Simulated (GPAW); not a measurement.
# Li3OBr (Pm-3m): G0W0 on several meshes in GPAW

Wanted: mesh dependence and cost of G0W0 for Li3OBr (Pm-3m).

Main program and level: GPAW 26.7.0; LDA and many-body steps on it, plane waves.

This is a report of a sequence of runs, with most program output left out.

## Step 1: The structure

Symmetry: Pm-3m, No. 221, cubic system. Conventional cell: a = 3.949 Å, b = 3.949 Å, c = 3.949 Å, α = 90.00°, β = 90.00°, γ = 90.00°. Nearest to Li lie 2 O at 1.97 Å and 8 Li at 2.79 Å and 4 Br at 2.79 Å. Br has 12 Li at 2.79 Å nearest. Nearest to O lie 6 Li at 1.97 Å. Farther neighbours and most contacts between anions are not listed.

Coordinates:

```
Li Br O
1.0
     3.94864    0.00000    0.00000
     0.00000    3.94864    0.00000
     0.00000    0.00000    3.94864
Li Br O
3 1 1
Direct
  0.50000 0.00000 0.00000
  0.00000 0.00000 0.50000
  0.00000 0.50000 0.00000
  0.50000 0.50000 0.50000
  0.00000 0.00000 0.00000
```

The cell and positions are those that the Materials Project relaxed with its own functionals (PBE, PBE+U or r2SCAN), kept fixed.

## Step 2: Empty states on the mesh, 4×4×4 mesh, 405 bands

This step: GPAW 26.7.0; DFT, LDA, plane waves, PAW.

The sums over transitions need many empty states on a uniform mesh; this step solves for them.

Input file run.py:

```python
import json
import numpy as np
from gpaw.mpi import world
from gpaw import GPAW

calc = GPAW('gs.gpw').fixed_density(kpts={'size': (4, 4, 4), 'gamma': True},
    parallel={'domain': 1, 'band': 1},
    txt='nscf.txt')
calc.diagonalize_full_hamiltonian(nbands=405)
calc.write('full.gpw', mode='all')
res = {}
kpts = calc.get_ibz_k_points()
res['kpts'] = kpts
res['eigenvalues'] = [calc.get_eigenvalues(kpt=k) for k in range(len(kpts))]
res['n_electrons'] = calc.get_number_of_electrons()

if world.rank == 0:
    with open('result.json', 'w') as f:
        json.dump(res, f, default=lambda x: x.tolist())
```

On the command line:

```sh
$ mpirun -n 4 gpaw python run.py
```

Wall time 29 s (4 MPI ranks of Arm Neoverse V2, shared host); peak memory 2 GiB; 1.9 min of CPU time.

Numbers from this step:

```
gap                                                           : 4.232 eV
k of the valence top                                          : 0.5, 0.5, 0
k of the conduction bottom                                    : 0.5, 0.5, 0
least direct gap                                              : 4.232 eV
k points computed                                             : 10
lowest point of the top converged band, above the valence top : 190.5615 eV
```

On this mesh the gap is 4.232 eV.

## Step 3: 4×4×4

G0W0 replaces the xc potential by the self-energy, built once from these orbitals. Only a window of levels is corrected, while the sums run over the empty bands that the input names.

This step: G0W0 on LDA, plane waves, PAW.

Input file run.py:

```python
import json
import numpy as np
from gpaw.mpi import world
from gpaw.response.g0w0 import G0W0

gw = G0W0('full.gpw',
    filename='gw',
    kpts=[0, 7],
    bands=(6, 10),
    ecut=60,
    nbands=64,
    integrate_gamma='WS',
    ppa=True)
gw.calculate()
res = {mode: {k: v for k, v in r.items() if k != 'sigma_eskwn'}
       for mode, r in gw.all_results.items()}

if world.rank == 0:
    with open('result.json', 'w') as f:
        json.dump(res, f, default=lambda x: x.tolist())
```

On the command line:

```sh
$ mpirun -n 4 gpaw python run.py
```

Elapsed: 15 s, on 4 MPI ranks; peak memory 1.1 GiB.

Numbers from this step:

- G0W0 gap on the points computed: 6.119 eV
- least direct G0W0 gap on the computed points: 6.119 eV
- Z at the valence top: 0.7785
- Z at the conduction bottom: 0.8455
- starting gap on the mesh: 4.232 eV
- k of the valence top: 0.5, 0.5, 0
- k of the conduction bottom: 0.5, 0.5, 0

The gap on the mesh goes from 4.23 eV to 6.12 eV, a correction of +1.89 eV.

## Step 4: Empty states on the mesh, 6×6×6 mesh, 74 bands

This step: DFT, LDA, plane waves, PAW.

Input file run.py:

```python
import json
import numpy as np
from gpaw.mpi import world
from gpaw import GPAW

calc = GPAW('gs.gpw').fixed_density(kpts={'size': (6, 6, 6), 'gamma': True},
    nbands=86,
    convergence={'bands': 74},
    txt='nscf.txt')
calc.write('full.gpw', mode='all')
res = {}
kpts = calc.get_ibz_k_points()
res['kpts'] = kpts
res['eigenvalues'] = [calc.get_eigenvalues(kpt=k) for k in range(len(kpts))]
res['n_electrons'] = calc.get_number_of_electrons()

if world.rank == 0:
    with open('result.json', 'w') as f:
        json.dump(res, f, default=lambda x: x.tolist())
```

On the command line:

```sh
$ mpirun -n 4 gpaw python run.py
```

It took 20 s on 4 MPI ranks; peak memory 0.78 GiB; 79 s of CPU time.

This step gave:

```yaml
gap: 4.232 eV
k_of_the_valence_top: 0.5, 0.5, 0
k_of_the_conduction_bottom: 0.5, 0.5, 0
least_direct_gap: 4.232 eV
k_points_computed: 20
lowest_point_of_the_top_converged_band_above_the_valence_top: 52.3356 eV
```

On this mesh the gap is 4.232 eV.

## Step 5: 6×6×6

This step: G0W0 on LDA, plane waves, PAW.

Input file run.py:

```python
import json
import numpy as np
from gpaw.mpi import world
from gpaw.response.g0w0 import G0W0

gw = G0W0('full.gpw',
    filename='gw',
    kpts=[0, 16],
    bands=(6, 10),
    ecut=60,
    nbands=64,
    integrate_gamma='WS',
    ppa=True)
gw.calculate()
res = {mode: {k: v for k, v in r.items() if k != 'sigma_eskwn'}
       for mode, r in gw.all_results.items()}

if world.rank == 0:
    with open('result.json', 'w') as f:
        json.dump(res, f, default=lambda x: x.tolist())
```

On the command line:

```sh
$ mpirun -n 4 gpaw python run.py
```

Elapsed: 61 s, on 4 MPI ranks; peak memory 1.5 GiB.

This step gave:

| Quantity | Value |
| --- | --- |
| G0W0 gap on the points computed | 6.122 eV |
| least direct G0W0 gap on the computed points | 6.122 eV |
| Z at the valence top | 0.7777 |
| Z at the conduction bottom | 0.8461 |
| starting gap on the mesh | 4.232 eV |
| k of the valence top | 0.5, 0.5, 0 |
| k of the conduction bottom | 0.5, 0.5, 0 |

Against G0W0 in GPAW (4×4×4 mesh, 64 bands, screening to 60 eV, Godby-Needs plasmon pole), the gap moves by +0.003 eV.

## Step 6: The runs together

Times are wall times on 4 MPI ranks of Arm Neoverse V2, shared host, good to a factor of about two.

```
  run   mesh  bands  screening cutoff (eV)  DFT gap (eV)  gap on the mesh (eV)  direct (eV)  time
4×4×4  4×4×4     64                     60         4.232                 6.119        6.119  15 s
6×6×6  6×6×6     64                     60         4.232                 6.122        6.122  61 s
```

## Step 7: Outcome

| Item | Value |
| --- | --- |
| 4×4×4 | 6.119 eV |
| 6×6×6 | 6.122 eV |
| known limits | not at the basis limit; no spin-orbit coupling; coarse k mesh |

**Reading.** 6×6×6: +0.003 eV against 4×4×4. Bands and cutoff are finite, so the gap is not at the basis limit. The miss can reach some tenths of an eV and take either sign; the mesh is an error of its own. These stock PAW sets were not made for GW; the filled d or f shell of Br lies in the frozen core, which bears on start and correction. In the G0W0 runs levels were corrected at 2 k points alone, so a gap called «on the mesh» is the least over those, and an edge elsewhere would be missed. The 4×4×4 mesh is coarse for this cell, which bears on the long-range parts of exchange and screening. The many-body steps are scalar-relativistic: spin-orbit coupling is not in them.

[Paths, hosts, dates, memory and timing lines, banners, echoed tables and standing remarks are left out of the program output.]

[Logs are printed without paths, hosts, clocks, repeated set-up lines and the standing remarks that a program may print on its own settings, such as how far it seeks lower states.]

[Runs of the session that timed out or met a known fault of the program may be left out.]

[Hosts, paths, dates, database ids (printed as entryN), source tags and the programs' standing remarks are cut or masked in the printed files.]
